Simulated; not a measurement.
# Dielectric function and optical constants of NaBrO4 (model structure)

What colour and refractive index does NaBrO4 (model structure) have at this level of theory? The cell was made here by substitution or stacking, whether or not such a phase is known. It was built so: All Cl replaced by Br and K replaced by Na in the F-43m structure of KClO4.

Program: an electronic-structure code. Level of theory: DFT, PBE, plane-wave PAW, default files, scalar-relativistic, independent-particle optical response without local fields. Results are calculated unless marked as measured.

## Step 1: Starting point

The structure is cubic, space group F-43m (No. 216). The conventional cell has a = 7.246 Å, b = 7.246 Å, c = 7.246 Å, α = 90.00°, β = 90.00°, γ = 90.00°. Br has 4 O at 1.59 Å nearest. Nearest to Na lie 12 O at 3.00 Å. O has 1 Br at 1.59 Å and 3 Na at 3.00 Å nearest. All Cl replaced by Br and K replaced by Na in the F-43m structure of KClO4. Farther neighbours and most contacts between anions are not listed.

## Step 2: Relaxation

Spectra hang on bond lengths, so the cell is first brought to its minimum.

This step: DFT, PBE, plane-wave PAW, default files, scalar-relativistic, relaxation.

input.yaml

```yaml
crystal:
  lattice:
    - [0.0, 3.62275308, 3.62275308]
    - [3.62275308, 0.0, 3.62275308]
    - [3.62275308, 3.62275308, 0.0]
  atoms:
    - { symbol: Br, position: [0.0, 0.0, 0.0] }
    - { symbol: Na, position: [0.5, 0.5, 0.5] }
    - { symbol: O, position: [0.381, 0.873, 0.873] }
    - { symbol: O, position: [0.873, 0.873, 0.873] }
    - { symbol: O, position: [0.873, 0.873, 0.381] }
    - { symbol: O, position: [0.873, 0.381, 0.873] }
kpoints:
  mp_grid: { grid: [6, 6, 6] }
scf:
  occupations: { method: fermi_dirac, width: 0.05 }
hamiltonian:
  xc: pbe
  pseudopotentials: { kind: paw }
output:
  forces: true
  stress: true
relax:
  f_tol: 0.02
  max_steps: 50
  cell: {}
```

On the command line:

```sh
> dft run input.yaml --threads 2 --pin off --max-ram 5120MiB --backend cpu --events-out ev --progress --plain --runs-dir out
```

Numbers of over 12 decimals in the logs are rounded to 6 here.

The log of the run:

```text
Engine: dft, aarch64-unknown-linux-gnu
Pseudopotentials: kind: paw
Pseudopotential: Br, paw, valence charge 7, recommended cutoff 420 eV (normal), Br.paw
Pseudopotential: Na, paw, valence charge 9, recommended cutoff 420 eV (normal), Na.paw
Pseudopotential: O, paw, valence charge 6, recommended cutoff 420 eV (normal), O.paw
Functional definition: PBE
  parameter kappa = 0.804
  parameter beta = 0.066725
  exchange = pbe_x(kappa = kappa, mu = beta*pi^2/3)
  correlation = pbe_c(beta = beta)
Crystal: 6 atoms, lattice volume = 95.092 Å³
Basis set: ecut = 420 eV, 1837 PW (Γ), exchange–correlation on 72×72×72 points (8 copies of the dense FFT grid, shifted against one another)
Bands: 26, of which v1, the nominal top of the filled ones, is band 20 counted from 1 (19 counted from 0)
Symmetry: 24 space group operations
Space group: F-43m (ITA 216), of the structure as read, at distance tolerance 4.6e-5 Å
k-points: 16 of 216 (time reversal used)
Non-local potential: Br, projectors of the file, l = 0: 2, l = 1: 2, l = 2: 2
Non-local potential: Na, projectors of the file, l = 0: 3, l = 1: 2, l = 2: 1
Non-local potential: O, projectors of the file, l = 0: 2, l = 1: 2, l = 2: 1
PAW form: soft (Blöchl's): semilocal exchange-correlation on the pseudo side does not see the compensation charge
PAW one-centre angular grid: Br, 110 points (default); XC on 64 Gauss nodes
PAW one-centre angular grid: Na, 110 points (default); XC on 64 Gauss nodes
PAW one-centre angular grid: O, 110 points (default); XC on 64 Gauss nodes
Initial density: superposition of atomic densities (neutral atoms: chi_scale 0, normalization atom), corrected by the library's trained network
Initial wavefunctions: pseudopotential atomic-orbital guess
Functional: x = pbe(κ = 0.804, μ = 0.219515), c = pbe(β = 0.066725)
SCF iter   1: F=—  HF=-6529.855134 eV  |F-HF|=—  |Δ(HF+E_count)|=         —  Δρ=3.56e-3  dr2=1.24e-2  ethr=1.77e-3  ⟨swp⟩=7.2  Hψ=2299  notcnv=0
preconditioner: auto → none  [insulator: Δε(μ)=3.325 eV  Ē_g=16.917 eV  σ=0.050 eV  W_gap=1.00  n_scr=14 (ndim 8)  ℏωp=23.5 eV  f_vac=0.218  D(μ)=0.00/eV (n_scr^D=0)  ε∞_Penn≈2.9]
SCF iter   2: F=—  HF=-6529.856893 eV  |F-HF|=—  |Δ(HF+E_count)|=   1.76e-3  Δρ=1.51e-3  dr2=2.64e-3  ethr=3.09e-5  ⟨swp⟩=2.8  Hψ=900  notcnv=0  defer=18
SCF iter   3: F=—  HF=-6529.857984 eV  |F-HF|=—  |Δ(HF+E_count)|=   1.09e-3  Δρ=7.91e-4  dr2=5.49e-4  ethr=6.60e-6  ⟨swp⟩=2.0  Hψ=633  notcnv=0  defer=18
SCF iter   4: F=—  HF=-6529.858690 eV  |F-HF|=—  |Δ(HF+E_count)|=   7.06e-4  Δρ=3.03e-4  dr2=9.10e-5  ethr=1.37e-6  ⟨swp⟩=2.0  Hψ=623  notcnv=0  defer=18
SCF iter   5: F=—  HF=-6529.858781 eV  |F-HF|=—  |Δ(HF+E_count)|=   9.15e-5  Δρ=7.95e-5  dr2=4.36e-6  ethr=2.27e-7  ⟨swp⟩=2.0  Hψ=615  notcnv=0  defer=18
SCF iter   6: F=—  HF=-6529.858789 eV  |F-HF|=—  |Δ(HF+E_count)|=   8.05e-6  Δρ=2.42e-5  dr2=2.18e-7  ethr=1.09e-8  ⟨swp⟩=2.5  Hψ=719  notcnv=0  defer=18
SCF iter   7: F=-6529.858790 eV  HF=-6529.858790 eV  |F-HF|=9.20e-9  |Δ(HF+E_count)|=   4.99e-7  Δρ=3.30e-6  dr2=3.49e-9  ethr=2.50e-10  ⟨swp⟩=5.0  Hψ=1627  notcnv=0
SCF 1 converged in 7 iterations: F = -6529.858790 eV  dr2 = 3.49e-9
  greatest PAW one-centre occupation: 0.999 electrons in one spin orbital (limit 2), on the Na atom at site 1 (counted from 0), in its partial waves of l = 0
relax step   1: F+E_penalty+E_count = -6529.85879001 eV  Δ(F+E_penalty+E_count) = +0.000e0 eV  max|allowed force component| = 8.653e-1 eV/Å  Δτ_max = 0.0000 Å  P = +12.036 GPa  Ω = 95.092 Å³  (7 SCF iters, dr2 threshold 1.00e-7 eV, accepted)
Crystal: 6 atoms, lattice volume = 109.448 Å³
Basis set: ecut = 420 eV, 2109 PW (Γ), exchange–correlation on 72×72×72 points (8 copies of the dense FFT grid, shifted against one another)
Initial density: handed on by an earlier stage of this run
Initial wavefunctions: those handed on with the density
iter 1 solved again at ethr=1.17e-3 eV; its pass at ethr=3.10e-3 eV (dr2=4.67e-1 eV) is discarded
SCF iter   1: F=—  HF=-6530.321402 eV  |F-HF|=—  |Δ(HF+E_count)|=         —  Δρ=2.30e-2  dr2=4.68e-1  ethr=1.17e-3  ⟨swp⟩=1.1  Hψ=2286  notcnv=0
preconditioner: auto → none  [insulator: Δε(μ)=3.147 eV  Ē_g=16.312 eV  σ=0.050 eV  W_gap=1.00  n_scr=14 (ndim 8)  ℏωp=21.9 eV  f_vac=0.282  D(μ)=0.00/eV (n_scr^D=0)  ε∞_Penn≈2.8]
SCF iter   2: F=—  HF=-6530.232352 eV  |F-HF|=—  |Δ(HF+E_count)|=   8.91e-2  Δρ=1.27e-2  dr2=1.49e-1  ethr=1.17e-3  ⟨swp⟩=3.0  Hψ=728  notcnv=0
SCF iter   3: F=—  HF=-6530.194170 eV  |F-HF|=—  |Δ(HF+E_count)|=   3.82e-2  Δρ=5.97e-3  dr2=1.28e-2  ethr=3.73e-4  ⟨swp⟩=2.0  Hψ=697  notcnv=0
SCF iter   4: F=—  HF=-6530.192345 eV  |F-HF|=—  |Δ(HF+E_count)|=   1.83e-3  Δρ=1.52e-3  dr2=8.01e-4  ethr=3.20e-5  ⟨swp⟩=2.1  Hψ=774  notcnv=0  defer=15
SCF iter   5: F=—  HF=-6530.192260 eV  |F-HF|=—  |Δ(HF+E_count)|=   8.44e-5  Δρ=1.78e-4  dr2=1.03e-5  ethr=2.00e-6  ⟨swp⟩=2.5  Hψ=679  notcnv=0  defer=15
SCF iter   6: F=—  HF=-6530.192269 eV  |F-HF|=—  |Δ(HF+E_count)|=   9.34e-6  Δρ=4.67e-5  dr2=7.33e-7  ethr=2.56e-8  ⟨swp⟩=2.3  Hψ=660  notcnv=0  defer=15
SCF iter   7: F=-6530.192270 eV  HF=-6530.192270 eV  |F-HF|=6.81e-9  |Δ(HF+E_count)|=   5.81e-7  Δρ=5.84e-6  dr2=1.60e-8  ethr=1.50e-9  ⟨swp⟩=4.7  Hψ=1470  notcnv=0
SCF 2 converged in 7 iterations: F = -6530.192270 eV  dr2 = 1.60e-8
relax step   2: F+E_penalty+E_count = -6530.19227008 eV  Δ(F+E_penalty+E_count) = -3.335e-1 eV  max|allowed force component| = 6.399e-1 eV/Å  Δτ_max = 0.0547 Å  P = +3.705 GPa  Ω = 109.448 Å³  energy of the carried Pulay correction = -4.477e-2 eV  (7 SCF iters, dr2 threshold 6.00e-7 eV, accepted)
Crystal: 6 atoms, lattice volume = 108.902 Å³
iter 1 solved again at ethr=2.76e-4 eV; its pass at ethr=3.10e-3 eV (dr2=1.10e-1 eV) is discarded
SCF iter   1: F=—  HF=-6530.250807 eV  |F-HF|=—  |Δ(HF+E_count)|=         —  Δρ=1.72e-2  dr2=1.11e-1  ethr=2.76e-4  ⟨swp⟩=2.1  Hψ=2036  notcnv=0
preconditioner: auto → none  [insulator: Δε(μ)=2.430 eV  Ē_g=15.878 eV  σ=0.050 eV  W_gap=1.00  n_scr=14 (ndim 8)  ℏωp=21.9 eV  f_vac=0.267  D(μ)=0.00/eV (n_scr^D=0)  ε∞_Penn≈2.9]
SCF iter   2: F=—  HF=-6530.225327 eV  |F-HF|=—  |Δ(HF+E_count)|=   2.55e-2  Δρ=7.64e-3  dr2=2.27e-2  ethr=2.76e-4  ⟨swp⟩=2.8  Hψ=764  notcnv=0
SCF iter   3: F=—  HF=-6530.221997 eV  |F-HF|=—  |Δ(HF+E_count)|=   3.33e-3  Δρ=3.86e-3  dr2=5.24e-3  ethr=5.66e-5  ⟨swp⟩=2.0  Hψ=691  notcnv=0
SCF iter   4: F=—  HF=-6530.221553 eV  |F-HF|=—  |Δ(HF+E_count)|=   4.44e-4  Δρ=1.86e-3  dr2=6.60e-4  ethr=1.31e-5  ⟨swp⟩=2.6  Hψ=647  notcnv=0
SCF iter   5: F=—  HF=-6530.221574 eV  |F-HF|=—  |Δ(HF+E_count)|=   2.06e-5  Δρ=5.46e-4  dr2=4.78e-5  ethr=1.65e-6  ⟨swp⟩=2.4  Hψ=720  notcnv=0
SCF iter   6: F=—  HF=-6530.221575 eV  |F-HF|=—  |Δ(HF+E_count)|=   9.74e-7  Δρ=7.46e-5  dr2=9.46e-7  ethr=1.19e-7  ⟨swp⟩=2.1  Hψ=720  notcnv=0
SCF iter   7: F=-6530.221575 eV  HF=-6530.221575 eV  |F-HF|=7.38e-10  |Δ(HF+E_count)|=   2.95e-7  Δρ=5.26e-6  dr2=6.53e-9  ethr=1.50e-9  ⟨swp⟩=4.9  Hψ=1479  notcnv=0
SCF 3 converged in 7 iterations: F = -6530.221575 eV  dr2 = 6.53e-9
relax step   3: F+E_penalty+E_count = -6530.22157480 eV  Δ(F+E_penalty+E_count) = -2.930e-2 eV  max|allowed force component| = 4.004e-1 eV/Å  Δτ_max = 0.0458 Å  P = -1.076 GPa  Ω = 108.902 Å³  energy of the carried Pulay correction = -4.319e-2 eV  (7 SCF iters, dr2 threshold 6.00e-7 eV, accepted)
[... from here on, the SCF cycles and remarks between the steps are left out ...]
relax step   4: F+E_penalty+E_count = -6530.24845238 eV  Δ(F+E_penalty+E_count) = -2.688e-2 eV  max|allowed force component| = 3.330e-2 eV/Å  Δτ_max = 0.0251 Å  P = -0.051 GPa  Ω = 110.924 Å³  energy of the carried Pulay correction = -4.903e-2 eV  (6 SCF iters, dr2 threshold 6.00e-7 eV, accepted)
relax step   5: F+E_penalty+E_count = -6530.24790540 eV  Δ(F+E_penalty+E_count) = +5.470e-4 eV  max|allowed force component| = 2.532e-3 eV/Å  Δτ_max = 0.0027 Å  P = +0.020 GPa  Ω = 111.214 Å³  energy of the carried Pulay correction = -4.986e-2 eV  (5 SCF iters, dr2 threshold 6.93e-8 eV, accepted)
relax step   6: F+E_penalty+E_count = -6530.36326876 eV  Δ(F+E_penalty+E_count) = -1.154e-1 eV  max|allowed force component| = 2.539e-4 eV/Å  Δτ_max = 0.0000 Å  P = +1.490 GPa  Ω = 111.214 Å³  stress off target by 1.49e0 GPa  SCF on the basis re-selected at this cell (its energy is not comparable with the rows above)  (7 SCF iters)
relax step   7: F+E_penalty+E_count = -6530.37676253 eV  Δ(F+E_penalty+E_count) = -1.349e-2 eV  max|allowed force component| = 2.094e-2 eV/Å  Δτ_max = 0.0169 Å  P = +0.783 GPa  Ω = 115.179 Å³  energy of the carried Pulay correction = -1.292e-2 eV  (6 SCF iters, dr2 threshold 6.00e-7 eV, accepted)
relax step   8: F+E_penalty+E_count = -6530.37044054 eV  Δ(F+E_penalty+E_count) = +6.322e-3 eV  max|allowed force component| = 1.505e-3 eV/Å  Δτ_max = 0.0133 Å  P = +0.109 GPa  Ω = 118.771 Å³  energy of the carried Pulay correction = -2.791e-2 eV  (6 SCF iters, dr2 threshold 6.00e-7 eV, accepted)
relax step   9: F+E_penalty+E_count = -6530.36754708 eV  Δ(F+E_penalty+E_count) = +2.893e-3 eV  max|allowed force component| = 4.291e-4 eV/Å  Δτ_max = 0.0025 Å  P = +0.011 GPa  Ω = 119.428 Å³  energy of the carried Pulay correction = -3.103e-2 eV  (6 SCF iters, dr2 threshold 2.99e-8 eV, accepted)
relax step  10: F+E_penalty+E_count = -6530.40123134 eV  Δ(F+E_penalty+E_count) = -3.368e-2 eV  max|allowed force component| = 1.250e-3 eV/Å  Δτ_max = 0.0000 Å  P = +0.097 GPa  Ω = 119.428 Å³  stress off target by 9.69e-2 GPa  SCF on the basis re-selected at this cell (its energy is not comparable with the rows above)  (7 SCF iters)
relax step  11: F+E_penalty+E_count = -6530.39949400 eV  Δ(F+E_penalty+E_count) = +1.737e-3 eV  max|allowed force component| = 1.600e-3 eV/Å  Δτ_max = 0.0030 Å  P = +0.014 GPa  Ω = 120.172 Å³  energy of the carried Pulay correction = -1.989e-3 eV  (6 SCF iters, dr2 threshold 2.35e-8 eV, accepted)
iter 1 solved again at ethr=1.72e-6 eV; its pass at ethr=3.10e-3 eV (dr2=6.87e-4 eV) is discarded
SCF iter   1: F=—  HF=-6530.399125 eV  |F-HF|=—  |Δ(HF+E_count)|=         —  Δρ=1.89e-4  dr2=1.76e-6  ethr=1.72e-6  ⟨swp⟩=4.1  Hψ=3347  notcnv=0
eigensolver tolerance schedule: the retry pair's looser diagonalisation over-reported the residual by 388.76 of it (diagonalisation noise at 0.27 of the residual, at the tolerance the schedule requests for it); recorded, not acted on — ethr = c·dr2/N_el stays at c = 1.0e-1
preconditioner: auto → Resta (q_TF=auto, 2.271 Å⁻¹)  ε∞=2.7  [insulator: Δε(μ)=2.852 eV  Ē_g=15.961 eV  σ=0.050 eV  W_gap=1.00  n_scr=26 (ndim 8)  ℏωp=20.9 eV  f_vac=0.308  D(μ)=0.00/eV (n_scr^D=0)  ε∞_Penn≈2.7]
SCF iter   2: F=—  HF=-6530.400743 eV  |F-HF|=—  |Δ(HF+E_count)|=   1.62e-3  Δρ=9.45e-5  dr2=2.94e-7  ethr=4.41e-9  ⟨swp⟩=3.0  Hψ=937  notcnv=0
SCF iter   3: F=—  HF=-6530.401539 eV  |F-HF|=—  |Δ(HF+E_count)|=   7.95e-4  Δρ=1.77e-5  dr2=4.13e-8  ethr=7.34e-10  ⟨swp⟩=3.6  Hψ=919  notcnv=0
SCF iter   4: F=—  HF=-6530.401575 eV  |F-HF|=—  |Δ(HF+E_count)|=   3.69e-5  Δρ=3.55e-6  dr2=1.06e-8  ethr=1.03e-10  ⟨swp⟩=2.3  Hψ=705  notcnv=0
SCF iter   5: F=—  HF=-6530.401576 eV  |F-HF|=—  |Δ(HF+E_count)|=   9.53e-7  Δρ=1.31e-6  dr2=2.85e-9  ethr=2.65e-11  ⟨swp⟩=2.4  Hψ=670  notcnv=0
SCF iter   6: F=—  HF=-6530.401576 eV  |F-HF|=—  |Δ(HF+E_count)|=   2.72e-9  Δρ=4.42e-7  dr2=6.19e-10  ethr=7.12e-12  ⟨swp⟩=2.0  Hψ=520  notcnv=0
SCF iter   7: F=-6530.401576 eV  HF=-6530.401576 eV  |F-HF|=7.00e-11  |Δ(HF+E_count)|=   2.07e-9  Δρ=1.28e-7  dr2=4.37e-11  ethr=1.00e-12  ⟨swp⟩=4.0  Hψ=1829  notcnv=0
SCF 12 converged in 7 iterations: F = -6530.401576 eV  dr2 = 4.37e-11
relax step  12: F+E_penalty+E_count = -6530.40157643 eV  Δ(F+E_penalty+E_count) = -2.082e-3 eV  max|allowed force component| = 1.574e-3 eV/Å  Δτ_max = 0.0000 Å  P = +0.019 GPa  Ω = 120.172 Å³  stress off target by 1.90e-2 GPa  SCF on the basis re-selected at this cell (its energy is not comparable with the rows above)  (7 SCF iters)
basis re-selected at this cell: Δ(F+E_penalty+E_count) = -2.082e-3 eV, ΔP = +0.005 GPa vs the last step (what re-selecting the basis moved, of the pressure what is left beyond the Pulay correction that the steps carried, after the strain that the cell walked since its last selection, with what the two solves' SCF thresholds leave and, on support functions, any second-order correction that the steps lacked; it is no m [...]
SCF converged after 7 iterations
Free energy (F): -6530.401576 eV
Harris-Foulkes:  -6530.401576 eV  (|F-HF|=7.00e-11)
Internal energy: -6530.401576 eV  (E = F + TS)
E sigma→0 (E₀):  -6530.401576 eV
Fermi energy:    1.478541 eV
--- Per-component energies (eV) ---
  E_band       = -465.664385
  E_kinetic    = 948.247324
  E_local      = -3817.511057  (includes V_loc(G=0)·N_el)
  E_nonlocal   = 375.446145
  E_hartree    = 1373.547869
  E_xc         = -595.171927
  E_vxc        = -526.515700  (∫ρ·V_xc dr)
  E_paw        = -3141.175636  (= ΣΔE_a)
  E_vpaw       = -192.435977  (= ΣTr[D̂ρ^β])
  E_aug_tail   = 0.009355  (compensation charges beyond the density's cutoff)
  E_ewald      = -1673.793649
  E_smearing   = -0.000000  (= −TS)
  E_closure    = -0.000000  (closes the sum)
  Σ components = -6530.401576   (vs F -6530.401576, Δ=0.00e0)
--- Forces (eV/Å), atoms counted from 1 ---
  atom   1  Br     0.00000000     0.00000000     0.00000000
  atom   2  Na    -0.00000000    -0.00000000    -0.00000000
  atom   3  O     -0.00157426     0.00157426     0.00157426
  atom   4  O     -0.00157426    -0.00157426    -0.00157426
  atom   5  O      0.00157426     0.00157426    -0.00157426
  atom   6  O      0.00157426    -0.00157426     0.00157426
  max |Σ_I F_I| component: 1.03e-16 eV/Å
--- Stress (GPa, compression-positive) ---
        0.018983      -0.000000      -0.000000
       -0.000000       0.018983       0.000000
       -0.000000       0.000000       0.018983
  P = ⅓ Tr σ = 0.0190 GPa (0.190 kbar)
--- Relaxed structure (9 steps of the walk, 9 accepted, 3 SCFs on fresh bases) ---
  F+E_penalty+E_count = -6530.40157643 eV   max|allowed force component| = 1.574e-3 eV/Å   (the final SCF, on the basis selected at the relaxed cell)
  cell:  # Å, volume = 120.1720 Å³
    - [0, 3.916737, 3.916737]
    - [3.916737, 0, 3.916737]
    - [3.916737, 3.916737, 0]
  atoms:
    - { symbol: Br, position: [-1.0474651514751411e-19, 9.327427777421559e-19, -3.142395454425453e-19] }
    - { symbol: Na, position: [0.5, 0.5, 0.5] }
    - { symbol: O, position: [0.363665, 0.878778, 0.878778] }
    - { symbol: O, position: [0.878778, 0.878778, 0.878778] }
    - { symbol: O, position: [0.878778, 0.878778, 0.363665] }
    - { symbol: O, position: [0.878778, 0.363665, 0.878778] }
```

Elapsed: 19 s, on 2 threads of Arm Neoverse V2, shared host; peak memory 0.36 GiB.

Relaxation path:

```csv
step,energy less that of the first step (eV),largest force component (eV/Å),pressure (GPa),volume (Å³)
1,0.0000,0.8653,12.04,95.09
2,-0.3335,0.6399,3.71,109.45
3,-0.3628,0.4004,-1.08,108.90
4,-0.3897,0.0333,-0.05,110.92
5,-0.3891,0.0025,0.02,111.21
6*,-0.5045,0.0003,1.49,111.21
7,-0.5180,0.0209,0.78,115.18
8,-0.5117,0.0015,0.11,118.77
9,-0.5088,0.0004,0.01,119.43
10*,-0.5424,0.0013,0.10,119.43
11,-0.5407,0.0016,0.01,120.17
12*,-0.5428,0.0016,0.02,120.17
```

Relaxation steps marked * repeat the geometry before them on a plane-wave basis chosen anew for their cell, so energy and pressure can jump there.

The run keeps the 24 symmetry operations that it works with, so distortions that break them were not tested.

```csv
"conventional cell, symmetrised",before,after,change
a (Å),7.246,7.833,+8.1 %
b (Å),7.246,7.833,+8.1 %
c (Å),7.246,7.833,+8.1 %
volume (Å³/atom),15.85,20.03,+26.4 %
```

The atoms that moved most (Å, as changes of fractional coordinates times the final cell):

```csv
atom,dx,dy,dz,length
O3,0.045,-0.045,-0.045,0.078
O5,-0.045,-0.045,0.045,0.078
O6,-0.045,0.045,-0.045,0.078
O4,0.045,0.045,0.045,0.078
```

Final coordinates:

```xyz
6
Lattice="0.0000 3.9167 3.9167 3.9167 0.0000 3.9167 3.9167 3.9167 0.0000" Properties=species:S:1:pos:R:3 pbc="T T T"
Br    0.0000    0.0000    0.0000
Na    3.9167    3.9167    3.9167
O     6.8839    4.8663    4.8663
O     6.8839    6.8839    6.8839
O     4.8663    4.8663    6.8839
O     4.8663    6.8839    4.8663
```

The relaxation ends with a largest force component of 0.0016 eV/Å and a pressure of 0.02 GPa.

(Continued in part 2 of 3.)

[Logs are printed without paths, hosts, clocks, repeated set-up lines and the standing remarks that a program may print on its own settings, such as how far it seeks lower states.]

[Hosts, paths, dates, database ids (printed as entryN), source tags and the programs' standing remarks are cut or masked in the printed files.]
